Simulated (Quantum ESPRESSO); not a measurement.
## SrMn2P2: orders under biaxial strain

Wanted: the trend of the moments of SrMn2P2 with biaxial strain.

Calculated with Quantum ESPRESSO 7.5; PBE; plane waves with GBRV 1.5 PBE potentials, no spin-orbit coupling.

### 1. Starting point

It takes space group P-3m1 (No. 164, trigonal). The conventional cell has a = 3.852 Å, b = 3.852 Å, c = 7.126 Å, α = 90.00°, β = 90.00°, γ = 120.00°. Nearest to Sr lie 6 P at 3.06 Å. Mn has 4 P at 2.27 to 2.32 Å nearest. Nearest to P lie 4 Mn at 2.27 to 2.32 Å and 3 Sr at 3.06 Å. Farther neighbours are not listed.

As a file:

```cif
data_structure
_symmetry_space_group_name_H-M 'P 1'
_symmetry_Int_Tables_number 1
_cell_length_a 3.8517
_cell_length_b 3.8517
_cell_length_c 7.1257
_cell_angle_alpha 90.000
_cell_angle_beta 90.000
_cell_angle_gamma 120.000
_cell_volume 91.55
loop_
_atom_site_label
_atom_site_type_symbol
_atom_site_fract_x
_atom_site_fract_y
_atom_site_fract_z
_atom_site_occupancy
Sr1 Sr 0.00000 0.00000 0.00000 1
Mn2 Mn 0.66667 0.33333 0.38777 1
Mn3 Mn 0.33333 0.66667 0.61223 1
P4 P 0.66667 0.33333 0.70594 1
P5 P 0.33333 0.66667 0.29406 1
```

The cell comes from Materials Project 2023-11-01, a database of computed structures, and need not be the stable phase.

### 2. Biaxial 0.96, ferro ++

Lengths in the Cartesian xy plane scale by the factor; z is kept. Atoms keep their fractional places. Seeded atoms are those given a starting moment.

File pw.in:

```
&CONTROL
  calculation = 'scf'
  prefix = 'pwscf'
  outdir = './tmp'
  pseudo_dir = './pseudo'
  disk_io = 'nowf'
  tprnfor = .true.
  tstress = .true.
/
&SYSTEM
  ibrav = 0
  celldm(1) = 8
  nat = 5
  ntyp = 3
  ecutwfc = 40
  ecutrho = 280
  nbnd = 38
  occupations = 'smearing'
  smearing = 'fd'
  degauss = 0.00367493
  nspin = 2
  starting_magnetization(1) = 0
  starting_magnetization(2) = 0.2333
  starting_magnetization(3) = 0
/
&ELECTRONS
  conv_thr = 1d-08
  electron_maxstep = 150
  mixing_beta = 0.3
/
ATOMIC_SPECIES
Sr     87.6200 sr_pbe_v1.uspp.F.UPF
Mn     54.9380 mn_pbe_v1.5.uspp.F.UPF
P      30.9738 p_pbe_v1.5.uspp.F.UPF
CELL_PARAMETERS alat
   0.8734449551881    0.0000000000000    0.0000000000000
  -0.4367224775952    0.7564255200058    0.0000000000000
   0.0000000000000    0.0000000000000    1.6832137829217
ATOMIC_POSITIONS crystal
Sr      0.0000000000    0.0000000000    0.0000000000
Mn      0.6666666700    0.3333333300    0.3877740000
Mn      0.3333333300    0.6666666700    0.6122260000
P       0.6666666700    0.3333333300    0.7059410000
P       0.3333333300    0.6666666700    0.2940590000
K_POINTS automatic
8 8 4 0 0 0
```

Command:

```sh
> OMP_NUM_THREADS=1 mpirun -n 2 pw.x -nk 2 -in pw.in > pw.out
```

Log:

```text
Program PWSCF v.7.5 starts

     Message from routine setup:
     using ibrav=0 with symmetry is DISCOURAGED, use correct ibrav instead

     K-points division:     npool     =       2
     Subspace diagonalization in iterative solution of the eigenvalue problem:

     bravais-lattice index     =            0
     lattice parameter (alat)  =       8.0000  a.u.
     unit-cell volume          =     569.3915 (a.u.)^3
     number of atoms/cell      =            5
     number of atomic types    =            3
     number of electrons       =        50.00
     number of Kohn-Sham states=           38
     kinetic-energy cutoff     =      40.0000  Ry
     charge density cutoff     =     280.0000  Ry
     scf convergence threshold =      1.0E-08
     mixing beta               =       0.3000
     number of iterations used =            8  plain     mixing
     Exchange-correlation=  SLA  PW   PBX  PBC
                           (   1   4   3   4   0   0   0)

     celldm(1)=   8.000000  celldm(2)=   0.000000  celldm(3)=   0.000000
     celldm(4)=   0.000000  celldm(5)=   0.000000  celldm(6)=   0.000000

     crystal axes: (cart. coord. in units of alat)
               a(1) = (   0.873445   0.000000   0.000000 )
               a(2) = (  -0.436722   0.756426   0.000000 )
               a(3) = (   0.000000   0.000000   1.683214 )

     reciprocal axes: (cart. coord. in units 2 pi/alat)
               b(1) = (  1.144892  0.661004 -0.000000 )
               b(2) = (  0.000000  1.322007  0.000000 )
               b(3) = (  0.000000 -0.000000  0.594102 )

     PseudoPot. # 1 for Sr read from file:
     sr_pbe_v1.uspp.F.UPF
     Pseudo is Ultrasoft + core correction, Zval = 10.0

     PseudoPot. # 2 for Mn read from file:
     mn_pbe_v1.5.uspp.F.UPF
     Pseudo is Ultrasoft + core correction, Zval = 15.0

     PseudoPot. # 3 for P  read from file:
     p_pbe_v1.5.uspp.F.UPF
     Pseudo is Ultrasoft + core correction, Zval =  5.0

     atomic species   valence    mass     pseudopotential
     Sr               10.00    87.62000     Sr( 1.00)
     Mn               15.00    54.93800     Mn( 1.00)
     P                 5.00    30.97380     P ( 1.00)

     Starting magnetic structure
     atomic species   magnetization
     Sr              0.000
     Mn              0.233
     P               0.000

     12 Sym. Ops., with inversion, found

   Cartesian axes

     site n.     atom                  positions (alat units)
         1        Sr     tau(   1) = (   0.0000000   0.0000000   0.0000000  )
         2        Mn     tau(   2) = (   0.4367225   0.2521418   0.6527065  )
         3        Mn     tau(   3) = (  -0.0000000   0.5042837   1.0305072  )
         4        P      tau(   4) = (   0.4367225   0.2521418   1.1882496  )
         5        P      tau(   5) = (  -0.0000000   0.5042837   0.4949642  )

     number of k points=    35  Fermi-Dirac smearing, width (Ry)=  0.0037
                       cart. coord. in units 2pi/alat
        k(    1) = (   0.0000000   0.0000000   0.0000000), wk =   0.0039062
        k(    2) = (   0.0000000   0.0000000   0.1485254), wk =   0.0078125
        k(    3) = (   0.0000000   0.0000000  -0.2970508), wk =   0.0039062
        k(    4) = (   0.0000000   0.1652509   0.0000000), wk =   0.0234375
        k(    5) = (   0.0000000   0.1652509   0.1485254), wk =   0.0234375
        [... 30 further k-points ...]

     Dense  grid:    45089 G-vectors     FFT dimensions: (  40,  40,  72)

     Smooth grid:    19357 G-vectors     FFT dimensions: (  30,  30,  60)

     Check: negative core charge=   -0.000030
     Generating pointlists ...
     new r_m :   0.2915 (alat units)  2.3318 (a.u.) for type    1
     new r_m :   0.2180 (alat units)  1.7437 (a.u.) for type    2
     new r_m :   0.2180 (alat units)  1.7437 (a.u.) for type    3

     Initial potential from superposition of free atoms

     starting charge      48.9659, renormalised to      50.0000

     negative rho (up, down):  3.225E-02 3.226E-02
     Starting wfcs are   47 randomized atomic wfcs

     Self-consistent Calculation

     iteration #  1     ecut=    40.00 Ry     beta= 0.30
     Davidson diagonalization with overlap
     ethr =  1.00E-02,  avg # of iterations =  4.0

     negative rho (up, down):  3.200E-02 3.202E-02

     total energy              =    -523.37142625 Ry
     estimated scf accuracy    <       1.93953598 Ry

     total magnetization       =     4.25 Bohr mag/cell
     absolute magnetization    =     4.67 Bohr mag/cell

     iteration #  2     ecut=    40.00 Ry     beta= 0.30
     Davidson diagonalization with overlap
     ethr =  3.88E-03,  avg # of iterations =  2.4

     negative rho (up, down):  3.197E-02 3.200E-02

     total energy              =    -523.54761445 Ry
     estimated scf accuracy    <       1.44914836 Ry

     total magnetization       =     4.34 Bohr mag/cell
     absolute magnetization    =     4.94 Bohr mag/cell

     [... further iterations left out ...]

     iteration # 14     ecut=    40.00 Ry     beta= 0.30
     Davidson diagonalization with overlap
     ethr =  1.76E-10,  avg # of iterations =  3.4

     negative rho (up, down):  3.258E-02 3.268E-02

     total energy              =    -523.81984923 Ry
     estimated scf accuracy    <       0.00000003 Ry

     total magnetization       =     3.55 Bohr mag/cell
     absolute magnetization    =     4.04 Bohr mag/cell

     iteration # 15     ecut=    40.00 Ry     beta= 0.30
     Davidson diagonalization with overlap
     ethr =  5.64E-11,  avg # of iterations =  2.7

     negative rho (up, down):  3.258E-02 3.268E-02

     Magnetic moment per site  (integrated on atomic sphere of radius R)
     atom   1 (R=0.291)  charge=  8.0576  magn=  0.0021
     atom   2 (R=0.218)  charge= 12.8182  magn=  1.7003
     atom   3 (R=0.218)  charge= 12.8182  magn=  1.7003
     atom   4 (R=0.218)  charge=  2.6427  magn= -0.0710
     atom   5 (R=0.218)  charge=  2.6427  magn= -0.0710

     End of self-consistent calculation

     [... lines left out ...]
     the Fermi energy is    12.1264 ev

!    total energy              =    -523.81984925 Ry
     estimated scf accuracy    <          2.4E-09 Ry
     smearing contrib. (-TS)   =      -0.00198100 Ry
     internal energy E=F+TS    =    -523.81786825 Ry

     The total energy is F=E-TS. E is the sum of the following terms:
     one-electron contribution =    -341.48924576 Ry
     hartree contribution      =     192.14884433 Ry
     xc contribution           =     -83.66953377 Ry
     ewald contribution        =    -290.80793305 Ry

     total magnetization       =     3.55 Bohr mag/cell
     absolute magnetization    =     4.04 Bohr mag/cell

     convergence has been achieved in  15 iterations

     negative rho (up, down):  3.258E-02 3.268E-02

     Forces acting on atoms (cartesian axes, Ry/au):

     atom    1 type  1   force =    -0.00000000    0.00000000    0.00000000
     atom    2 type  2   force =     0.00000000    0.00000000    0.01493474
     atom    3 type  2   force =    -0.00000000    0.00000000   -0.01493474
     atom    4 type  3   force =     0.00000000   -0.00000000    0.00531975
     atom    5 type  3   force =     0.00000000   -0.00000000   -0.00531975

     Total force =     0.022421     Total SCF correction =     0.000256

     Computing stress (Cartesian axis) and pressure

     negative rho (up, down):  3.258E-02 3.268E-02
          total   stress  (Ry/bohr**3)                   (kbar)     P=       73.67
   0.00064015   0.00000000   0.00000000           94.17        0.00        0.00
   0.00000000   0.00064015   0.00000000            0.00       94.17        0.00
  -0.00000000  -0.00000000   0.00022206           -0.00       -0.00       32.67

=------------------------------------------------------------------------------=
   JOB DONE.
=------------------------------------------------------------------------------=
```

Run time: 59 s. Hardware: 2 MPI ranks of Intel Xeon 6975P-C (Granite Rapids), shared host; peak memory 0.4 GiB.

Spin moment in the atom's sphere by atom:

| atom | spin moment in the atom's sphere (μB) |
| --- | --- |
| Sr1 | 0.00 |
| Mn2 | 1.70 |
| Mn3 | 1.70 |
| P4 | -0.07 |
| P5 | -0.07 |

This step gave:

| Property | Result |
| --- | --- |
| smearing term TS | 0.02695 eV |
| pressure | 7.367 GPa |
| magnetization | 3.546 μB |
| absolute magnetization | 4.041 μB |
| final state | ferromagnetic |

### 3. Biaxial 0.96, antiferro +-

pw.in: that of step 2 with these lines changed.

```diff
@@ -13,6 +13,6 @@
   nat = 5
-  ntyp = 3
+  ntyp = 4
   ecutwfc = 40
   ecutrho = 280
-  nbnd = 38
+  nbnd = 34
   occupations = 'smearing'
@@ -23,3 +23,4 @@
   starting_magnetization(2) = 0.2333
-  starting_magnetization(3) = 0
+  starting_magnetization(3) = -0.2333
+  starting_magnetization(4) = 0
 /
@@ -32,3 +33,4 @@
 Sr     87.6200 sr_pbe_v1.uspp.F.UPF
-Mn     54.9380 mn_pbe_v1.5.uspp.F.UPF
+Mn1    54.9380 mn_pbe_v1.5.uspp.F.UPF
+Mn2    54.9380 mn_pbe_v1.5.uspp.F.UPF
 P      30.9738 p_pbe_v1.5.uspp.F.UPF
@@ -40,4 +42,4 @@
 Sr      0.0000000000    0.0000000000    0.0000000000
-Mn      0.6666666700    0.3333333300    0.3877740000
-Mn      0.3333333300    0.6666666700    0.6122260000
+Mn1     0.6666666700    0.3333333300    0.3877740000
+Mn2     0.3333333300    0.6666666700    0.6122260000
 P       0.6666666700    0.3333333300    0.7059410000
```

Log:

```text
     [... lines left out ...]
Program PWSCF v.7.5 starts
     [... lines left out ...]
     number of atoms/cell      =            5
     [... lines left out ...]
     number of electrons       =        50.00
     number of Kohn-Sham states=           34
     kinetic-energy cutoff     =      40.0000  Ry
     charge density cutoff     =     280.0000  Ry
     scf convergence threshold =      1.0E-08
     [... lines left out ...]
      6 Sym. Ops. (no inversion) found
     [... lines left out ...]
     number of k points=    35  Fermi-Dirac smearing, width (Ry)=  0.0037
     [... lines left out ...]
     iteration # 18     ecut=    40.00 Ry     beta= 0.30
     [... lines left out ...]
     Magnetic moment per site  (integrated on atomic sphere of radius R)
     atom   1 (R=0.291)  charge=  8.0534  magn= -0.0000
     atom   2 (R=0.218)  charge= 12.8165  magn=  1.9819
     atom   3 (R=0.218)  charge= 12.8165  magn= -1.9830
     atom   4 (R=0.218)  charge=  2.6551  magn=  0.0298
     atom   5 (R=0.218)  charge=  2.6550  magn= -0.0297
     [... lines left out ...]
     the Fermi energy is    12.1283 ev
!    total energy              =    -523.81095965 Ry
     estimated scf accuracy    <          5.4E-09 Ry
     smearing contrib. (-TS)   =      -0.00284518 Ry
     [... lines left out ...]
     total magnetization       =    -0.00 Bohr mag/cell
     absolute magnetization    =     4.74 Bohr mag/cell
     convergence has been achieved in  18 iterations
     [... lines left out ...]
     Total force =     0.013251     Total SCF correction =     0.000305
     [... lines left out ...]
          total   stress  (Ry/bohr**3)                   (kbar)     P=      101.64
     [... lines left out ...]
```

Run time: 72 s. Hardware: 2 MPI ranks; peak memory 0.4 GiB.

Spin moment in the atom's sphere by atom:

| atom | spin moment in the atom's sphere (μB) |
| --- | --- |
| Sr1 | 0.00 |
| Mn2 | 1.98 |
| Mn3 | -1.98 |
| P4 | 0.03 |
| P5 | -0.03 |

Read from the output:

| Quantity | Value |
| --- | --- |
| smearing term TS | 0.03871 eV |
| pressure | 10.16 GPa |
| magnetization | 0 μB |
| absolute magnetization | 4.736 μB |
| final state | antiferromagnetic |

### 4. Biaxial 0.96, no spin polarisation

pw.in: that of step 3 with these lines changed.

```diff
@@ -13,3 +13,3 @@
   nat = 5
-  ntyp = 4
+  ntyp = 3
   ecutwfc = 40
@@ -20,7 +20,2 @@
   degauss = 0.00367493
-  nspin = 2
-  starting_magnetization(1) = 0
-  starting_magnetization(2) = 0.2333
-  starting_magnetization(3) = -0.2333
-  starting_magnetization(4) = 0
 /
@@ -33,4 +28,3 @@
 Sr     87.6200 sr_pbe_v1.uspp.F.UPF
-Mn1    54.9380 mn_pbe_v1.5.uspp.F.UPF
-Mn2    54.9380 mn_pbe_v1.5.uspp.F.UPF
+Mn     54.9380 mn_pbe_v1.5.uspp.F.UPF
 P      30.9738 p_pbe_v1.5.uspp.F.UPF
@@ -42,4 +36,4 @@
 Sr      0.0000000000    0.0000000000    0.0000000000
-Mn1     0.6666666700    0.3333333300    0.3877740000
-Mn2     0.3333333300    0.6666666700    0.6122260000
+Mn      0.6666666700    0.3333333300    0.3877740000
+Mn      0.3333333300    0.6666666700    0.6122260000
 P       0.6666666700    0.3333333300    0.7059410000
```

Log:

```text
     [... lines left out ...]
Program PWSCF v.7.5 starts
     [... lines left out ...]
     number of atoms/cell      =            5
     [... lines left out ...]
     number of electrons       =        50.00
     number of Kohn-Sham states=           34
     kinetic-energy cutoff     =      40.0000  Ry
     charge density cutoff     =     280.0000  Ry
     scf convergence threshold =      1.0E-08
     [... lines left out ...]
     12 Sym. Ops., with inversion, found
     [... lines left out ...]
     number of k points=    35  Fermi-Dirac smearing, width (Ry)=  0.0037
     [... lines left out ...]
     iteration # 12     ecut=    40.00 Ry     beta= 0.30
     [... lines left out ...]
     the Fermi energy is    12.0203 ev
!    total energy              =    -523.79660248 Ry
     estimated scf accuracy    <          2.6E-09 Ry
     smearing contrib. (-TS)   =      -0.00473905 Ry
     [... lines left out ...]
     convergence has been achieved in  12 iterations
     [... lines left out ...]
     Total force =     0.040386     Total SCF correction =     0.000022
     [... lines left out ...]
          total   stress  (Ry/bohr**3)                   (kbar)     P=       34.09
     [... lines left out ...]
```

Wall time 27 s (2 MPI ranks); peak memory 0.23 GiB.

Numbers from this step:

```yaml
smearing_term_ts: 0.06448 eV
pressure: 3.409 GPa
final_state: non-magnetic (no spin polarisation)
```

### 5. Biaxial 1.04, ferro ++

pw.in: that of step 4 with these lines changed.

```diff
@@ -16,3 +16,3 @@
   ecutrho = 280
-  nbnd = 34
+  nbnd = 38
   occupations = 'smearing'
@@ -20,2 +20,6 @@
   degauss = 0.00367493
+  nspin = 2
+  starting_magnetization(1) = 0
+  starting_magnetization(2) = 0.2333
+  starting_magnetization(3) = 0
 /
@@ -31,4 +35,4 @@
 CELL_PARAMETERS alat
-   0.8734449551881    0.0000000000000    0.0000000000000
-  -0.4367224775952    0.7564255200058    0.0000000000000
+   0.9462320347881    0.0000000000000    0.0000000000000
+  -0.4731160173929    0.8194609800043    0.0000000000000
    0.0000000000000    0.0000000000000    1.6832137829217
```

Log:

```text
     [... lines left out ...]
Program PWSCF v.7.5 starts
     [... lines left out ...]
     number of atoms/cell      =            5
     [... lines left out ...]
     number of electrons       =        50.00
     number of Kohn-Sham states=           38
     kinetic-energy cutoff     =      40.0000  Ry
     charge density cutoff     =     280.0000  Ry
     scf convergence threshold =      1.0E-08
     [... lines left out ...]
     12 Sym. Ops., with inversion, found
     [... lines left out ...]
     number of k points=    35  Fermi-Dirac smearing, width (Ry)=  0.0037
     [... lines left out ...]
     iteration # 14     ecut=    40.00 Ry     beta= 0.30
     [... lines left out ...]
     Magnetic moment per site  (integrated on atomic sphere of radius R)
     atom   1 (R=0.304)  charge=  8.1158  magn=  0.0007
     atom   2 (R=0.221)  charge= 12.7816  magn=  2.3348
     atom   3 (R=0.221)  charge= 12.7816  magn=  2.3348
     atom   4 (R=0.221)  charge=  2.6218  magn= -0.1024
     atom   5 (R=0.221)  charge=  2.6218  magn= -0.1024
     [... lines left out ...]
     the Fermi energy is     9.9271 ev
!    total energy              =    -523.82266981 Ry
     estimated scf accuracy    <          6.6E-09 Ry
     smearing contrib. (-TS)   =      -0.00211846 Ry
     [... lines left out ...]
     total magnetization       =     4.93 Bohr mag/cell
     absolute magnetization    =     5.60 Bohr mag/cell
     convergence has been achieved in  14 iterations
     [... lines left out ...]
     Total force =     0.016354     Total SCF correction =     0.000172
     [... lines left out ...]
          total   stress  (Ry/bohr**3)                   (kbar)     P=      -47.43
     [... lines left out ...]
```

Elapsed: 57 s, on 2 MPI ranks; peak memory 0.46 GiB.

This step gave:

```yaml
smearing_term_ts: 0.02882 eV
pressure: -4.743 GPa
magnetization: 4.93 μB
absolute_magnetization: 5.601 μB
final_state: ferromagnetic
largest_moment: 2.335 μB
```

### 6. All points

The runs not shown differ from these in the moved quantity alone.

States, by row:

| biaxial | ferro ++ | antiferro +- | no spin polarisation |
| --- | --- | --- | --- |
| 0.96 | ferromagnetic | antiferromagnetic | non-magnetic |
| 0.98 | ferromagnetic | antiferromagnetic | non-magnetic |
| 1 | ferromagnetic | antiferromagnetic | non-magnetic |
| 1.02 | ferromagnetic | antiferromagnetic | non-magnetic |
| 1.04 | ferromagnetic | antiferromagnetic | non-magnetic |

The largest site moment by biaxial:

| biaxial (factor) | ferro ++ (μB) | antiferro +- (μB) |
| --- | --- | --- |
| 0.9600 | 1.70 | 1.98 |
| 0.9800 | 1.86 | 2.33 |
| 1.0000 | 2.03 | 2.60 |
| 1.0200 | 2.20 | 2.80 |
| 1.0400 | 2.33 | 2.97 |

Table of energy less that of the parallel start by biaxial; values in meV a seeded atom:

| biaxial (factor) | antiferro +- | no spin polarisation |
| --- | --- | --- |
| 0.9600 | 60.5 | 158 |
| 0.9800 | 2.88 | 201 |
| 1.0000 | -69.0 | 251 |
| 1.0200 | -145 | 308 |
| 1.0400 | -222 | 373 |

Energy over the lowest against biaxial; values in meV an atom:

| biaxial (factor) | ferro ++ | antiferro +- | no spin polarisation |
| --- | --- | --- | --- |
| 0.9600 | 96.4 | 121 | 160 |
| 0.9800 | 66.9 | 68.1 | 148 |
| 1.0000 | 58.4 | 30.8 | 159 |
| 1.0200 | 66.6 | 8.56 | 190 |
| 1.0400 | 88.7 | 0 | 238 |

### 7. What came out

```yaml
moment_parallel_start: 1.70 to 2.33 μB
states_met_from_these_starts: antiferromagnetic and ferromagnetic
```

In words: The moment of the parallel start goes from 1.70 μB at 0.96 to 2.33 μB at 1.04. The net moment of the cell goes from 3.55 to 4.93 μB. The radius of the spheres follows the nearest distance, so part of the change of the site moments is the spheres'. The largest moment of the start antiferro +- lies between 1.98 and 2.97 μB. The start antiferro +- crosses the parallel one in energy within the series: it lies lower at 1, 1.02 and 1.04.

[Logs and program files are shortened in this print: banners, set-up blocks, solver, clock and traceback lines can be left out without a mark of their own.]

[Logs are printed without paths, hosts, clocks, repeated set-up lines and the standing remarks that a program may print on its own settings, such as how far it seeks lower states.]

[Hosts, paths, dates, database ids (printed as entryN), source tags and the programs' standing remarks are cut or masked in the printed files.]

[Where a cell is said to come from a database of computed structures, the database is the Materials Project.]
